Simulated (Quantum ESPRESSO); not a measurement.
# Monolayer CaHBr: surface electronic structure, part 3 of 7

Wanted: the bands by layer, the work function or ionisation potential, and valence spectra of monolayer CaHBr.

Quantum ESPRESSO 7.5; DFT, PBEsol, plane waves, ultrasoft GBRV pseudopotentials, scalar-relativistic (the session's first sound run).

So far, gap on the k-mesh (eV): step 2 (the crystal that the slab is cut from) 3.57.

## (4) Self-consistent run

The self-consistent run comes first.

Input file scf.in:

```
&control
  calculation = 'scf'
  prefix = 'pes'
  outdir = './tmp'
  pseudo_dir = './pp'
  tprnfor = .true.
/
&system
  ibrav = 0
  nat = 6
  ntyp = 3
  ecutwfc = 40.0
  ecutrho = 200.0
  occupations = 'smearing'
  nbnd = 26
  smearing = 'fd'
  degauss = 0.00147
/
&electrons
  conv_thr = 3.6e-08
  mixing_beta = 0.3
  electron_maxstep = 120
  mixing_mode = 'local-TF'
/
ATOMIC_SPECIES
Br 79.9040 br_pbesol_v1.4.uspp.F.UPF
Ca 40.0780 ca_pbesol_v1.uspp.F.UPF
H 1.0080 h_pbesol_v1.4.uspp.F.UPF
CELL_PARAMETERS angstrom
 3.732187340 0.000000000 0.000000000
 0.000000000 3.732187340 0.000000000
 0.000000000 0.000000000 20.221260000
ATOMIC_POSITIONS crystal
Br 0.500000000 0.000000000 0.629639580
Ca 0.000000000 0.500000000 0.562987530
H 0.500000000 0.500000000 0.500000000
H 0.000000000 0.000000000 0.500000000
Ca 0.500000000 0.000000000 0.437012470
Br 0.000000000 0.500000000 0.370360420
K_POINTS automatic
8 8 1 0 0 0
```

Launch:

```console
> OMP_NUM_THREADS=1 mpirun -n 4 pw.x -nk 4 -in scf.in > scf.out
```

What it wrote:

```text
[banner, memory and clock lines left out]
Program PWSCF v.7.5 starts

          URL

     Message from routine setup:
     using ibrav=0 with symmetry is DISCOURAGED, use correct ibrav instead

     G-vector sticks info

     bravais-lattice index     =            0
     lattice parameter (alat)  =       7.0528  a.u.
     unit-cell volume          =    1900.7793 (a.u.)^3
     number of atoms/cell      =            6
     number of atomic types    =            3
     number of electrons       =        36.00
     number of Kohn-Sham states=           26
     kinetic-energy cutoff     =      40.0000  Ry
     charge density cutoff     =     200.0000  Ry
     scf convergence threshold =      3.6E-08
     mixing beta               =       0.3000
     number of iterations used =            8  local-TF  mixing
     Exchange-correlation= SLA  PW   PSX  PSC
                           (   1   4  10   8   0   0   0)

     celldm(1)=   7.052812  celldm(2)=   0.000000  celldm(3)=   0.000000
     celldm(4)=   0.000000  celldm(5)=   0.000000  celldm(6)=   0.000000

     crystal axes: (cart. coord. in units of alat)
               a(1) = (   1.000000   0.000000   0.000000 )
               a(2) = (   0.000000   1.000000   0.000000 )
               a(3) = (   0.000000   0.000000   5.418072 )

     reciprocal axes: (cart. coord. in units 2 pi/alat)
               b(1) = (  1.000000  0.000000  0.000000 )
               b(2) = (  0.000000  1.000000  0.000000 )
               b(3) = (  0.000000  0.000000  0.184567 )

     PseudoPot. # 1 for Br read from file:
     ./pp/br_pbesol_v1.4.uspp.F.UPF
     Pseudo is Ultrasoft + core correction, Zval =  7.0
     Generated by new atomic code, or converted to UPF format
     Using radial grid of  879 points,  6 beta functions with:
                l(1) =   0
                l(2) =   0
                l(3) =   1
                l(4) =   1
                l(5) =   2
                l(6) =   2
     Q(r) pseudized with  8 coefficients,  rinner =    1.200   1.200   1.200
                                                       1.200   1.200

     PseudoPot. # 2 for Ca read from file:
     ./pp/ca_pbesol_v1.uspp.F.UPF
     Pseudo is Ultrasoft + core correction, Zval = 10.0
     Generated by new atomic code, or converted to UPF format
     Using radial grid of  845 points,  6 beta functions with:
                l(1) =   0
                l(2) =   0
                l(3) =   1
                l(4) =   1
                l(5) =   2
                l(6) =   2
     Q(r) pseudized with  8 coefficients,  rinner =    1.500   1.500   1.500
                                                       1.500   1.500

     PseudoPot. # 3 for H  read from file:
     ./pp/h_pbesol_v1.4.uspp.F.UPF
     Pseudo is Ultrasoft, Zval =  1.0
     Generated by new atomic code, or converted to UPF format
     Using radial grid of  615 points,  2 beta functions with:
                l(1) =   0
                l(2) =   0
     Q(r) pseudized with  8 coefficients,  rinner =    0.700

     atomic species   valence    mass     pseudopotential
     Br                7.00    79.90400     Br( 1.00)
     Ca               10.00    40.07800     Ca( 1.00)
     H                 1.00     1.00800     H ( 1.00)

     16 Sym. Ops., with inversion, found ( 8 have fractional translation)

   Cartesian axes

     site n.     atom                  positions (alat units)
         1        Br     tau(   1) = (   0.5000000   0.0000000   3.4114326  )
         2        Ca     tau(   2) = (   0.0000000   0.5000000   3.0503070  )
         3        H      tau(   3) = (   0.5000000   0.5000000   2.7090360  )
         4        H      tau(   4) = (   0.0000000   0.0000000   2.7090360  )
         5        Ca     tau(   5) = (   0.5000000   0.0000000   2.3677651  )
         6        Br     tau(   6) = (   0.0000000   0.5000000   2.0066394  )

     number of k points=    15  Fermi-Dirac smearing, width (Ry)=  0.0015
                       cart. coord. in units 2pi/alat
        k(    1) = (   0.0000000   0.0000000   0.0000000), wk =   0.0312500
        k(    2) = (   0.0000000   0.1250000   0.0000000), wk =   0.1250000
        k(    3) = (   0.0000000   0.2500000   0.0000000), wk =   0.1250000
        k(    4) = (   0.0000000   0.3750000   0.0000000), wk =   0.1250000
        k(    5) = (   0.0000000  -0.5000000   0.0000000), wk =   0.0625000
        k(    6) = (   0.1250000   0.1250000   0.0000000), wk =   0.1250000
        k(    7) = (   0.1250000   0.2500000   0.0000000), wk =   0.2500000
        k(    8) = (   0.1250000   0.3750000   0.0000000), wk =   0.2500000
        k(    9) = (   0.1250000  -0.5000000   0.0000000), wk =   0.1250000
        k(   10) = (   0.2500000   0.2500000   0.0000000), wk =   0.1250000
        k(   11) = (   0.2500000   0.3750000   0.0000000), wk =   0.2500000
        k(   12) = (   0.2500000  -0.5000000   0.0000000), wk =   0.1250000
        k(   13) = (   0.3750000   0.3750000   0.0000000), wk =   0.1250000
        k(   14) = (   0.3750000  -0.5000000   0.0000000), wk =   0.1250000
        k(   15) = (  -0.5000000  -0.5000000   0.0000000), wk =   0.0312500

     Dense  grid:    90861 G-vectors     FFT dimensions: (  32,  32, 180)

     Smooth grid:    64865 G-vectors     FFT dimensions: (  30,  30, 160)

     Initial potential from superposition of free atoms

     starting charge      35.9896, renormalised to      36.0000

     negative rho (up, down):  8.777E-05 0.000E+00
     Starting wfcs are   30 randomized atomic wfcs

     per-process dynamical memory:    71.2 Mb

     Self-consistent Calculation

     iteration #  1     ecut=    40.00 Ry     beta= 0.30
     Davidson diagonalization with overlap
     ethr =  1.00E-02,  avg # of iterations =  2.0

     Threshold (ethr) on eigenvalues was too large:
     Diagonalizing with lowered threshold

     Davidson diagonalization with overlap
     ethr =  7.62E-04,  avg # of iterations =  2.3

     total energy              =    -233.67444873 Ry
     estimated scf accuracy    <       0.30119990 Ry

     iteration #  2     ecut=    40.00 Ry     beta= 0.30
     Davidson diagonalization with overlap
     ethr =  8.37E-04,  avg # of iterations =  1.6

     total energy              =    -233.60053299 Ry
     estimated scf accuracy    <       0.22515127 Ry

     iteration #  3     ecut=    40.00 Ry     beta= 0.30
     Davidson diagonalization with overlap
     ethr =  6.25E-04,  avg # of iterations =  2.0

     total energy              =    -233.61676779 Ry
     estimated scf accuracy    <       0.04779691 Ry

     iteration #  4     ecut=    40.00 Ry     beta= 0.30
[...]
total energy              =    -233.61308051 Ry
     estimated scf accuracy    <       0.00572627 Ry

     iteration #  6     ecut=    40.00 Ry     beta= 0.30
     Davidson diagonalization with overlap
     ethr =  1.59E-05,  avg # of iterations =  8.5

     total energy              =    -233.61287496 Ry
     estimated scf accuracy    <       0.00703510 Ry

     iteration #  7     ecut=    40.00 Ry     beta= 0.30
     Davidson diagonalization with overlap
     ethr =  1.59E-05,  avg # of iterations =  2.0

     total energy              =    -233.61316796 Ry
     estimated scf accuracy    <       0.00176343 Ry

     iteration #  8     ecut=    40.00 Ry     beta= 0.30
     Davidson diagonalization with overlap
     ethr =  4.90E-06,  avg # of iterations = 11.1

     negative rho (up, down):  7.392E-03 0.000E+00

     total energy              =    -233.61358859 Ry
     estimated scf accuracy    <       0.00157874 Ry

     iteration #  9     ecut=    40.00 Ry     beta= 0.30
     Davidson diagonalization with overlap
     ethr =  4.39E-06,  avg # of iterations =  7.1

     negative rho (up, down):  3.052E-03 0.000E+00

     total energy              =    -233.61313470 Ry
     estimated scf accuracy    <       0.00193661 Ry

     iteration # 10     ecut=    40.00 Ry     beta= 0.30
     Davidson diagonalization with overlap
     ethr =  4.39E-06,  avg # of iterations =  2.3

     negative rho (up, down):  2.170E-04 0.000E+00

     total energy              =    -233.61299242 Ry
     estimated scf accuracy    <       0.00046510 Ry

     iteration # 11     ecut=    40.00 Ry     beta= 0.30
     Davidson diagonalization with overlap
     c_bands:  1 eigenvalues not converged
     ethr =  1.29E-06,  avg # of iterations =  7.3

     negative rho (up, down):  5.241E-04 0.000E+00

     total energy              =    -233.61315117 Ry
     estimated scf accuracy    <       0.00006994 Ry

     iteration # 12     ecut=    40.00 Ry     beta= 0.30
     Davidson diagonalization with overlap
     ethr =  1.94E-07,  avg # of iterations =  5.7

     negative rho (up, down):  4.023E-06 0.000E+00

     total energy              =    -233.61317678 Ry
     estimated scf accuracy    <       0.00002930 Ry

     iteration # 13     ecut=    40.00 Ry     beta= 0.30
     Davidson diagonalization with overlap
     ethr =  8.14E-08,  avg # of iterations =  5.4

     negative rho (up, down):  1.226E-04 0.000E+00

     total energy              =    -233.61318608 Ry
     estimated scf accuracy    <       0.00000334 Ry

     iteration # 14     ecut=    40.00 Ry     beta= 0.30
     Davidson diagonalization with overlap
     ethr =  9.29E-09,  avg # of iterations =  5.0

     negative rho (up, down):  4.706E-05 0.000E+00

     total energy              =    -233.61318483 Ry
     estimated scf accuracy    <       0.00000724 Ry

     iteration # 15     ecut=    40.00 Ry     beta= 0.30
     Davidson diagonalization with overlap
     ethr =  9.29E-09,  avg # of iterations =  4.4

     negative rho (up, down):  1.076E-04 0.000E+00

     total energy              =    -233.61318780 Ry
     estimated scf accuracy    <       0.00000080 Ry

     iteration # 16     ecut=    40.00 Ry     beta= 0.30
     Davidson diagonalization with overlap
     ethr =  2.23E-09,  avg # of iterations =  2.3

     negative rho (up, down):  1.177E-04 0.000E+00

     End of self-consistent calculation

          k = 0.0000 0.0000 0.0000 (  8061 PWs)   bands (ev):

   -40.6166 -40.5916 -21.8605 -21.7116 -21.6837 -21.6837 -21.6272 -21.6272
   -15.8486 -15.8161  -6.0050  -4.2876  -3.0473  -3.0473  -3.0317  -3.0317
    -2.7909  -2.3009   1.8019   2.5201   3.1625   3.3503   3.3977   3.3977
     4.0987   4.3140

          k = 0.0000 0.1250 0.0000 (  8048 PWs)   bands (ev):

   -40.6140 -40.5909 -21.8521 -21.7445 -21.6792 -21.6771 -21.6560 -21.6269
   -15.8035 -15.7762  -5.9046  -4.2061  -3.4973  -3.4887  -3.0433  -3.0245
    -2.6709  -2.2919   2.0634   2.6556   2.8221   3.2434   3.4564   3.7891
     4.2151   4.2738

          k = 0.0000 0.2500 0.0000 (  8122 PWs)   bands (ev):

   -40.6075 -40.5898 -21.8380 -21.8083 -21.7164 -21.6776 -21.6673 -21.6272
   -15.6937 -15.6780  -5.6703  -4.3693  -4.1208  -3.9877  -3.0338  -3.0113
    -2.6257  -2.4604   2.3978   2.4382   3.0716   3.1838   3.9095   4.1702
     4.2360   4.3795

          k = 0.0000 0.3750 0.0000 (  8142 PWs)   bands (ev):

   -40.5996 -40.5901 -21.8653 -21.8574 -21.7356 -21.6895 -21.6522 -21.6305
   -15.5822 -15.5766  -5.5303  -5.0855  -4.3262  -3.8441  -3.0227  -3.0061
    -2.7383  -2.6738   2.3421   2.5523   3.1435   3.6812   3.8607   4.0350
     4.4977   4.6574

          k = 0.0000-0.5000 0.0000 (  8134 PWs)   bands (ev):

   -40.5933 -40.5933 -21.8833 -21.8833 -21.7124 -21.7124 -21.6390 -21.6390
   -15.5345 -15.5345  -5.4572  -5.4572  -4.0395  -4.0395  -3.0120  -3.0120
    -2.7816  -2.7816   2.4167   2.4167   3.5004   3.5004   3.9296   3.9296
     4.8042   4.8042

          k = 0.1250 0.1250 0.0000 (  8080 PWs)   bands (ev):

   -40.6116 -40.5902 -21.8444 -21.7499 -21.7085 -21.6659 -21.6628 -21.6435
[...]
4.2120   4.4398

          k = 0.1250 0.2500 0.0000 (  8111 PWs)   bands (ev):

[...]
4.2723   4.6901

          k = 0.1250 0.3750 0.0000 (  8134 PWs)   bands (ev):

[...]
4.4723   4.8255

          k = 0.1250-0.5000 0.0000 (  8138 PWs)   bands (ev):

[...]
4.9374   4.9382

          k = 0.2500 0.2500 0.0000 (  8112 PWs)   bands (ev):

[...]
4.5209   5.0841

          k = 0.2500 0.3750 0.0000 (  8137 PWs)   bands (ev):

[...]
4.6593   5.1082

          k = 0.2500-0.5000 0.0000 (  8142 PWs)   bands (ev):

[...]
5.2075   5.2077

          k = 0.3750 0.3750 0.0000 (  8124 PWs)   bands (ev):

[...]
-15.4565 -15.4531  -4.7304  -4.6625  -4.5855  -4.5708  -4.1088  -3.6589
    -3.0642  -2.9658   2.5367   2.5816   3.5426   4.2085   4.5885   4.5944
     4.8132   5.4504

          k = 0.3750-0.5000 0.0000 (  8168 PWs)   bands (ev):

   -40.5845 -40.5845 -21.8460 -21.8460 -21.7452 -21.7452 -21.7133 -21.7133
   -15.4326 -15.4326  -4.8429  -4.8429  -4.5497  -4.5497  -3.7927  -3.7927
    -3.1036  -3.1036   2.4699   2.4699   3.8632   3.8632   4.8670   4.8670
     5.3327   5.3327

          k =-0.5000-0.5000 0.0000 (  8132 PWs)   bands (ev):

   -40.5830 -40.5830 -21.8512 -21.8512 -21.7383 -21.7383 -21.7264 -21.7264
   -15.4144 -15.4144  -4.7545  -4.7545  -4.7498  -4.7498  -3.6744  -3.6744
    -3.2105  -3.2105   2.3118   2.3118   4.0149   4.0149   5.4614   5.4616
     5.5334   5.5334

     the Fermi energy is    -0.0854 ev

!    total energy              =    -233.61318790 Ry
     estimated scf accuracy    <       0.00000003 Ry
     smearing contrib. (-TS)   =       0.00000000 Ry
     internal energy E=F+TS    =    -233.61318790 Ry

     The total energy is F=E-TS. E is the sum of the following terms:
     one-electron contribution =    -977.23010840 Ry
     hartree contribution      =     490.82589521 Ry
     xc contribution           =     -64.50311655 Ry
     ewald contribution        =     317.29414183 Ry

     convergence has been achieved in  16 iterations

     negative rho (up, down):  1.177E-04 0.000E+00

     Forces acting on atoms (cartesian axes, Ry/au):

     atom    1 type  1   force =     0.00000000    0.00000000    0.00157590
     atom    2 type  2   force =     0.00000000    0.00000000    0.00250267
     atom    3 type  3   force =     0.00000000    0.00000000    0.00000000
     atom    4 type  3   force =     0.00000000    0.00000000    0.00000000
     atom    5 type  2   force =     0.00000000    0.00000000   -0.00250267
     atom    6 type  1   force =     0.00000000    0.00000000   -0.00157590

     Total force =     0.004183     Total SCF correction =     0.000396

     XML data file, charge density, pseudopotentials, collected wavefunctions

                                        0.00s GPU  (     448 calls)
```

It took 32 s on 4 MPI ranks of Arm Neoverse V2, shared host; 2.1 min of CPU time.

This step gave:

```yaml
free_energy: -3178.4693 eV
fermi_energy: -0.08536 eV
gap_on_the_k_mesh: 4.094 eV
```

## (5) Planar potential and vacuum level

pp.x writes the bare plus Hartree potential and average.x takes its planar mean, whose flat part in the vacuum is the vacuum level.

Input file pp.in:

```
&inputpp
  prefix = 'pes'
  outdir = './tmp'
  filplot = 'v.dat'
  plot_num = 11
/
```

Input file average.in:

```
1
v.dat
1.0
400
3
3.779
```

Launch:

```console
> OMP_NUM_THREADS=1 pp.x -in pp.in > pp.out
> OMP_NUM_THREADS=1 average.x < average.in > average.out
```

What it wrote:

```text
[banner, memory and clock lines left out]
Program POST-PROC v.7.5 starts

          URL

     ./tmp/pes.save/

     IMPORTANT: XC functional enforced from input :
     Exchange-correlation= PBESOL
                           (   1   4  10   8   0   0   0)
     Any further DFT definition will be discarded
     Please, verify this is what you really want

     G-vector sticks info

     negative rho (up, down):  1.177E-04 0.000E+00

     Calling punch_plot, plot_num =  11
     Writing data to file  v.dat
     Message from routine chdens:
     namelist plot not found or invalid, exiting
```

The job ended after 2.2 s (1 MPI rank).

Numbers from this step:

| Property | Result |
| --- | --- |
| ionisation potential, upper face | 6.787 eV |
| upper vacuum level less the lowest empty level (Kohn–Sham affinity) | 2.693 eV |
| ionisation potential, lower face | 6.787 eV |

From the valence-band maximum. The planar mean, electrostatic potential by z:

```tsv
z (Å)	planar mean, electrostatic potential (eV)
0.0	6.79
0.5	6.79
1.0	6.79
1.5	6.79
2.0	6.79
2.5	6.79
3.0	6.79
3.5	6.79
4.0	6.79
4.5	6.78
5.0	6.77
5.5	6.71
6.0	6.41
6.5	4.92
7.0	1.41
7.5	7.46
8.0	-2.45
8.5	-5.90
9.0	-6.81
9.5	-0.0210
10.0	1.10
10.5	1.43
11.0	-3.94
11.5	-7.56
12.0	-3.84
12.5	4.03
13.0	4.87
13.5	3.09
14.0	6.02
14.5	6.63
15.0	6.75
15.5	6.78
16.0	6.79
16.5	6.79
17.0	6.79
17.5	6.79
18.0	6.79
18.5	6.79
19.0	6.79
19.5	6.79
20.0	6.79
```

[end of part 3 of 7]

[Logs are printed without paths, hosts, clocks, repeated set-up lines and the standing remarks that a program may print on its own settings, such as how far it seeks lower states.]

[Hosts, paths, dates, database ids (printed as entryN), source tags and the programs' standing remarks are cut or masked in the printed files.]

[Maps of the electrostatic potential energy from the unnamed code leave out the sawtooth potential of an applied field or a dipole correction, so their vacuum need not be flat; work functions include it.]
